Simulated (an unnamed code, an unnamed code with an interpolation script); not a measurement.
# G0W0 band structure of GaS (P6_3/mmc)

Wanted: quasiparticle gap and band widths of GaS (P6_3/mmc) over the whole zone.

Calculated with the unnamed code; LDA, Wannier functions and G0W0, plane waves, PAW.

**What was measured.**

- Gap 3.05 eV: direct gap; 77 K; bulk crystal (earlier work) (quoted in “Vapor-liquid-solid growth of highly-mismatched semiconductor nanowires with high-fidelity van der Waals layer stacking”, 2022, arxiv:2211.03366).

- Gap 2.58 eV: indirect gap from Tauc plot; optical absorption, Tauc plot; 300 K; bulk crystal (layered crystal grown by chemical vapour transport with I2) (“Photoelectric Properties of GaS1−xSex (0 ≤ x ≤ 1) Layered Crystals”, 2024, pmc:11054839).

- Gap 2.52 eV: optical gap from photocurrent edge; photoconductivity spectroscopy; bulk crystal (thick flake, 300-350 nm, on Au electrodes) (“Growth and Liquid-Phase Exfoliation of GaSe1−xSx Crystals”, 2022, pmc:9605154).

### 1. Starting point

It takes space group P6_3/mmc (No. 194, hexagonal). Conventional cell: a = 3.585 Å, b = 3.585 Å, c = 15.500 Å, α = 90.00°, β = 90.00°, γ = 120.00°. Ga has 3 S at 2.34 Å and 1 Ga at 2.48 Å nearest. S has 3 Ga at 2.34 Å nearest. Farther neighbours and most contacts between anions are not listed.

The cell and positions come from the Crystallography Open Database and are kept as given unless a step says otherwise.

### 2. LDA bands

Levels along a band path, at the cheap level, show where the edges lie and whether the meshes to come will hold them.

This step: DFT, LDA, plane waves, PAW; PAW set soft_1.

File input.yaml:

```yaml
crystal:
  lattice:
    - [3.585, 0.0, 0.0]
    - [-1.7925, 3.1047010726, 0.0]
    - [0.0, 0.0, 15.5]
  atoms:
    - { symbol: Ga, position: [0.3333333333, 0.6666666667, 0.17] }
    - { symbol: Ga, position: [0.6666666667, 0.3333333333, 0.67] }
    - { symbol: Ga, position: [0.3333333333, 0.6666666667, 0.33] }
    - { symbol: Ga, position: [0.6666666667, 0.3333333333, 0.83] }
    - { symbol: S, position: [0.3333333333, 0.6666666667, 0.6] }
    - { symbol: S, position: [0.6666666667, 0.3333333333, 0.1] }
    - { symbol: S, position: [0.3333333333, 0.6666666667, 0.9] }
    - { symbol: S, position: [0.6666666667, 0.3333333333, 0.4] }
kpoints:
  mp_grid: { grid: [6, 6, 2] }
  band_path:
    path:
      - [[0.0, 0.0, 0.0], [0.5, 0.0, 0.0], [0.33333333, 0.33333333, 0.0], [0.0, 0.0, 0.0], [0.0, 0.0, 0.5], [0.5, 0.0, 0.5], [0.33333333, 0.33333333, 0.5], [0.0, 0.0, 0.5]]
      - [[0.5, 0.0, 0.5], [0.5, 0.0, 0.0]]
      - [[0.33333333, 0.33333333, 0.5], [0.33333333, 0.33333333, 0.0]]
    npoints: 10
hamiltonian:
  xc: lda
  pseudopotentials: { kind: paw, paw: { folder: soft_1 }, xc_functional: pbe }
scf:
  occupations: { method: fermi_dirac, width: 0.02 }
  n_extra_bands: 91
output:
  eigenvalues: true
  forces: true
  stress: true
  fatbands: true
  write_density: true
  write_potential: true
  elf: true
  volumetric_format: npy
```

Started as:

```sh
dft run input.yaml --threads 3 --pin off --max-ram 92160MiB --backend cuda --events-out ev --progress --plain --runs-dir out --devices 1 --max-vram 13GiB
```

Numbers of over 12 decimals in the logs are rounded to 6 here.

The program printed:

```text
scf.n_extra_bands = 91 over 38 filled bands (N_el = 76.0): the run solves 129 bands
GPUs: using 1 of 1 available (devices: 1).
Engine: dft, x86_64-unknown-linux-gnu
Pseudopotentials: kind: paw
Pseudopotential: Ga, paw, valence charge 13, recommended cutoff 420 eV (normal), soft_1/Ga.paw
Pseudopotential: S, paw, valence charge 6, recommended cutoff 420 eV (normal), soft_1/S.paw
Functional definition: SPW92
  exchange = slater_x
  correlation = pw_c
device memory: the entry about to start is reckoned to put 5.9 GiB on a device that reports 55.6 GiB free (of which the cap on the GPU budget leaves the run 13.0 GiB)
GPU FFT provider: cuFFT
GPU libraries: cuBLAS 13.8.2, cuFFT 12.4.0, cuSOLVER 12.3.4
Crystal: 8 atoms, lattice volume = 172.520 Å³
Basis set: ecut = 420 eV, 3333 PW (Γ)
Bands: 129, of which v1, the nominal top of the filled ones, is band 38 counted from 1 (37 counted from 0)
Symmetry: 24 space group operations
Space group: P63/mmc (ITA 194), of the structure as read, at distance tolerance 5.6e-5 Å
k-points: 14 of 72
Non-local potential: Ga, projectors of the file, l = 0: 2, l = 1: 2, l = 2: 3, l = 3: 1
Non-local potential: S, projectors of the file, l = 0: 2, l = 1: 2, l = 2: 1
PAW form: soft (Blöchl's): semilocal exchange-correlation on the pseudo side does not see the compensation charge
PAW frozen core: Ga, regenerated for the run's functional, and the local potential with it (the file was generated under x = pbe(κ = 0.804, μ = 0.219515), c = pbe(β = 0.066725))
PAW frozen core: S, regenerated for the run's functional, and the local potential with it (the file was generated under x = pbe(κ = 0.804, μ = 0.219515), c = pbe(β = 0.066725))
PAW one-centre angular grid: Ga, 590 points (default); XC on 64 Gauss nodes
PAW one-centre angular grid: S, 110 points (default); XC on 64 Gauss nodes
Initial density: superposition of atomic densities (chi_scale 0.1, normalization cell, long waves kept (reshape's long-wave potential 0.58 eV rms))
Initial wavefunctions: pseudopotential atomic-orbital guess
GPU buffer pool allocated for 62208 grid points (all kernels)
GPU transforms: local potential and band sums: pruned to the plane-wave sphere, on 24×24×108
Functional: x = slater, c = lda
SCF iter   1: F=—  HF=-18313.673263 eV  |F-HF|=—  |Δ(HF+E_count)|=         —  Δρ=4.93e-2  dr2=1.12e1  ethr=3.10e-3  ⟨swp⟩=5.8  Hψ=8997  notcnv=0  defer=756
preconditioner: auto → Resta (q_TF=auto, 2.380 Å⁻¹)  ε∞=1.7  [insulator: Δε(μ)=1.164 eV  Ē_g=29.427 eV  σ=0.020 eV  W_gap=1.00  n_scr=52 (ndim 8)  ℏωp=24.6 eV  f_vac=0.013  D(μ)=0.00/eV (n_scr^D=0)  ε∞_Penn≈1.7]
SCF iter   2: F=—  HF=-18311.903130 eV  |F-HF|=—  |Δ(HF+E_count)|=    1.77e0  Δρ=2.57e-2  dr2=2.91e0  ethr=3.10e-3  ⟨swp⟩=3.0  Hψ=2469  notcnv=0  defer=1215
SCF iter   3: F=—  HF=-18311.259341 eV  |F-HF|=—  |Δ(HF+E_count)|=   6.44e-1  Δρ=1.47e-2  dr2=2.38e-1  ethr=3.10e-3  ⟨swp⟩=1.2  Hψ=2093  notcnv=0  defer=1207
SCF iter   4: F=—  HF=-18311.182213 eV  |F-HF|=—  |Δ(HF+E_count)|=   7.71e-2  Δρ=1.92e-3  dr2=6.62e-3  ethr=3.14e-4  ⟨swp⟩=3.0  Hψ=1186  notcnv=0  defer=1211
SCF iter   5: F=—  HF=-18311.178706 eV  |F-HF|=—  |Δ(HF+E_count)|=   3.51e-3  Δρ=6.35e-4  dr2=5.44e-4  ethr=8.70e-6  ⟨swp⟩=2.0  Hψ=1190  notcnv=0  defer=1211
SCF iter   6: F=—  HF=-18311.178679 eV  |F-HF|=—  |Δ(HF+E_count)|=   2.75e-5  Δρ=2.49e-4  dr2=8.96e-5  ethr=7.15e-7  ⟨swp⟩=2.0  Hψ=1127  notcnv=0  defer=1211
SCF iter   7: F=—  HF=-18311.178779 eV  |F-HF|=—  |Δ(HF+E_count)|=   1.00e-4  Δρ=4.18e-5  dr2=5.71e-6  ethr=1.18e-7  ⟨swp⟩=2.1  Hψ=838  notcnv=0  defer=1211
SCF iter   8: F=—  HF=-18311.178778 eV  |F-HF|=—  |Δ(HF+E_count)|=   1.22e-6  Δρ=7.21e-6  dr2=1.74e-7  ethr=7.51e-9  ⟨swp⟩=2.0  Hψ=772  notcnv=0  defer=1211
SCF iter   9: F=-18311.178778 eV  HF=-18311.178778 eV  |F-HF|=2.79e-9  |Δ(HF+E_count)|=   6.39e-8  Δρ=1.57e-6  dr2=4.55e-9  ethr=1.32e-10  ⟨swp⟩=22.9  Hψ=20589  notcnv=0
SCF 1 converged in 9 iterations: F = -18311.178778 eV  dr2 = 4.55e-9
[...]
device memory: the entry about to start is reckoned to put 4.7 GiB on a device that reports 55.8 GiB free (of which the cap on the GPU budget leaves the run 13.0 GiB)
NSCF: frozen V_eff on 93 k-points
SCF converged after 9 iterations
Free energy (F): -18311.178778 eV
Harris-Foulkes:  -18311.178778 eV  (|F-HF|=2.79e-9)
Internal energy: -18311.178778 eV  (E = F + TS)
E sigma→0 (E₀):  -18311.178778 eV
Fermi energy:    6.793249 eV
--- Per-component energies (eV) ---
  E_band       = -341.476846
  E_kinetic    = 869.918220
  E_local      = -7941.407540  (includes V_loc(G=0)·N_el)
  E_nonlocal   = -223.208175
  E_hartree    = 4594.208311
  E_xc         = -603.387013
  E_vxc        = -555.304565  (∫ρ·V_xc dr)
  E_paw        = -9969.055627  (= ΣΔE_a)
  E_vpaw       = -1679.889386  (= ΣTr[D̂ρ^β])
  E_aug_tail   = -0.000885  (compensation charges beyond the density's cutoff)
  E_ewald      = -5045.772784
  E_core_change = 7.526716  (= ΣΔE_core)
  E_smearing   = -0.000000  (= −TS)
  E_closure    = -0.000000  (closes the sum)
  Σ components = -18311.178778   (vs F -18311.178778, Δ=0.00e0)
--- Forces (eV/Å), atoms counted from 1 ---
  atom   1  Ga    -0.00000000     0.00000000     0.16225014
  atom   2  Ga     0.00000000    -0.00000000     0.16225014
  atom   3  Ga     0.00000000     0.00000000    -0.16225014
  atom   4  Ga    -0.00000000    -0.00000000    -0.16225014
  atom   5  S      0.00000000    -0.00000000     0.26217536
  atom   6  S      0.00000000     0.00000000     0.26217536
  atom   7  S      0.00000000    -0.00000000    -0.26217536
  atom   8  S      0.00000000     0.00000000    -0.26217536
  max |Σ_I F_I| component: 1.39e-17 eV/Å
--- Stress (GPa, compression-positive) ---
       -2.711125       0.000000       0.000000
       -0.000000      -2.711125       0.000000
        0.000000       0.000000      -3.401430
  P = ⅓ Tr σ = -2.9412 GPa (-29.412 kbar)
--- Band table (eV; the first three rows and the last of 14) ---
  k-point 0: bands = [... 34 lower, 4.5788, 4.6740, 4.6740, 6.0988, 7.5001, 8.2526, 8.7273, 8.9399, ... 87 higher]
  k-point 1: bands = [... 34 lower, 4.6432, 4.6432, 5.3171, 5.3171, 7.9858, 7.9858, 8.8146, 8.8146, ... 87 higher]
  k-point 2: bands = [... 34 lower, 4.1903, 4.3292, 4.9752, 5.8807, 8.6437, 8.9373, 9.0274, 9.3196, ... 87 higher]
  k-point 13: bands = [... 34 lower, 3.5139, 3.5139, 4.2361, 4.2361, 7.9782, 7.9782, 8.9914, 8.9914, ... 87 higher]
```

The job ended after 17 s (1 × NVIDIA H100 80GB HBM3 (shared by 6 runs) with 3 threads of AMD EPYC 7R13 (Zen 3), shared host; peak memory 1.1 GiB).

The column dr2 measures how far the density is from self-consistency, as an energy; F and HF (Harris–Foulkes) agree once it is small.

Numbers from this step:

| Item | Value |
| --- | --- |
| pressure | -2.941 GPa |
| filled bands | 38 |
| gap | 1.401 eV |
| valence top at | Γ |
| conduction bottom at | Γ |
| least direct gap | 1.401 eV |

The gap is direct, at Γ.

Electrostatic potential energy in the ac plane at fractional y = 0.333, with atoms of Ga and S within 0.2 Å of it. With pseudopotentials it is smooth inside the atoms' cores, unlike the true potential.

Values in eV, 24 rows by 14 columns, each cell a mean:
```
 11  10  10  10  11  11  11  11  11  11  11  11  11  11
  8   7   6   6   7   9   9   9   9   9   9   9   9   9
  6   4   4   4   5   6   4   1   0   0   0   0   2   5
  5   7   7   7   6   2  -4   7  17  19  18  12  -1  -2
  6   8   9   9   7   3  -3   4  15  17  16   9  -2   0
  9   9  10   9   9   8   6   2   0   0   0   1   4   7
  8   9   9   9   8   7   3   0   1   3   2   0   1   5
  6   8   9   8   7   2  -4   9  19  20  20  15   0  -2
  5   6   6   6   6   3  -2   1  10  13  12   5  -2   0
  6   4   3   4   5   6   6   4   2   1   2   4   6   7
  9   8   8   8   9   9  10  10  10  10  10  10  10  10
 11  11  11  11  11  11  11  11  11  11  11  11  11  11
 11  11  11  11  11  10  10   8   6   5   5   7   9  10
  8  10  10  10   9   6   0 -17 -26 -28 -28 -21  -8   4
  6   7   7   7   6   4  -7 -30 -33 -29 -31 -32 -18  -1
  4   3   1   2   4   5   4  -2 -10 -14 -12  -5   2   5
  5   3   2   3   5   7   8   9   9   9   9   9   8   7
  8   8   7   8   8   9   9  10  10  10  10  10  10   9
  8   7   6   7   7   8   9  10  10  10  10  10   9   9
  5   2   1   1   4   6   7   7   7   7   7   7   7   7
  5   4   3   4   5   4   1 -12 -21 -25 -23 -16  -4   3
  7   8   8   8   7   4  -8 -32 -32 -28 -30 -33 -20  -1
  9  10  10  10  10   8   4  -7 -16 -20 -19 -11  -1   6
 11  11  11  11  11  11  11  10   9   9   9  10  10  11
```
Columns run along a (3.6 Å; values clipped at the 3rd and 97th percentile), rows up along c (15.5 Å). Atoms in or near the plane, at fractional coordinates: Ga at (0.67, 0.67), Ga at (0.67, 0.83), S at (0.67, 0.10), S at (0.67, 0.40).

ELF in the ac plane at fractional y = 0.333, with atoms of Ga and S within 0.2 Å of it. It is the smooth field of the valence electrons, not physical close to the nuclei.

Values, 24 rows by 14 columns, each cell a mean:
```
0.21 0.33 0.40 0.37 0.26 0.14 0.07 0.04 0.04 0.04 0.04 0.04 0.05 0.10
0.60 0.69 0.72 0.71 0.64 0.49 0.30 0.14 0.09 0.08 0.08 0.12 0.22 0.39
0.65 0.70 0.71 0.71 0.68 0.57 0.38 0.24 0.20 0.19 0.19 0.22 0.30 0.47
0.43 0.51 0.52 0.52 0.47 0.35 0.26 0.16 0.07 0.09 0.06 0.12 0.22 0.28
0.25 0.20 0.16 0.18 0.23 0.27 0.28 0.21 0.12 0.09 0.09 0.17 0.26 0.28
0.27 0.11 0.05 0.07 0.20 0.40 0.53 0.55 0.54 0.53 0.53 0.55 0.55 0.49
0.26 0.12 0.07 0.08 0.20 0.36 0.43 0.43 0.40 0.37 0.38 0.42 0.44 0.41
0.27 0.27 0.25 0.26 0.28 0.26 0.26 0.16 0.06 0.09 0.05 0.11 0.23 0.26
0.52 0.60 0.61 0.61 0.56 0.42 0.28 0.19 0.12 0.09 0.10 0.16 0.24 0.34
0.66 0.71 0.73 0.72 0.69 0.58 0.40 0.23 0.18 0.17 0.18 0.21 0.31 0.49
0.52 0.64 0.68 0.67 0.57 0.40 0.22 0.09 0.06 0.05 0.05 0.08 0.15 0.30
0.10 0.17 0.22 0.20 0.13 0.07 0.05 0.08 0.12 0.15 0.14 0.09 0.06 0.05
0.17 0.05 0.02 0.03 0.11 0.30 0.53 0.74 0.83 0.87 0.86 0.78 0.64 0.43
0.51 0.20 0.07 0.11 0.38 0.68 0.83 0.83 0.70 0.59 0.64 0.79 0.85 0.79
0.58 0.31 0.18 0.22 0.48 0.73 0.83 0.69 0.30 0.10 0.15 0.55 0.81 0.80
0.38 0.25 0.21 0.22 0.32 0.51 0.68 0.76 0.73 0.68 0.71 0.75 0.73 0.62
0.26 0.27 0.27 0.27 0.26 0.26 0.28 0.31 0.34 0.35 0.34 0.32 0.29 0.27
0.33 0.44 0.48 0.47 0.38 0.25 0.13 0.06 0.04 0.04 0.04 0.05 0.09 0.18
0.31 0.39 0.42 0.41 0.34 0.24 0.15 0.09 0.08 0.08 0.08 0.09 0.12 0.19
0.26 0.24 0.24 0.24 0.25 0.31 0.39 0.47 0.50 0.52 0.51 0.48 0.43 0.35
0.46 0.27 0.21 0.23 0.38 0.61 0.77 0.79 0.67 0.55 0.60 0.76 0.80 0.71
0.59 0.29 0.15 0.20 0.47 0.73 0.83 0.69 0.27 0.08 0.13 0.53 0.81 0.81
0.43 0.15 0.05 0.08 0.31 0.62 0.81 0.88 0.86 0.82 0.84 0.88 0.85 0.74
0.08 0.03 0.03 0.03 0.06 0.15 0.32 0.52 0.64 0.70 0.68 0.58 0.42 0.23
```
Columns run along a (3.6 Å), rows up along c (15.5 Å). Atoms in or near the plane, at fractional coordinates: Ga at (0.67, 0.67), Ga at (0.67, 0.83), S at (0.67, 0.10), S at (0.67, 0.40).

(Continued in part 2 of 3.)

[Paths, hosts, dates, memory and timing lines, banners, echoed tables and standing remarks are left out of the program output.]

[Logs are printed without paths, hosts, clocks, repeated set-up lines and the standing remarks that a program may print on its own settings, such as how far it seeks lower states.]

[Runs of the session that timed out or met a known fault of the program may be left out.]

[Hosts, paths, dates, database ids (printed as entryN), source tags and the programs' standing remarks are cut or masked in the printed files.]
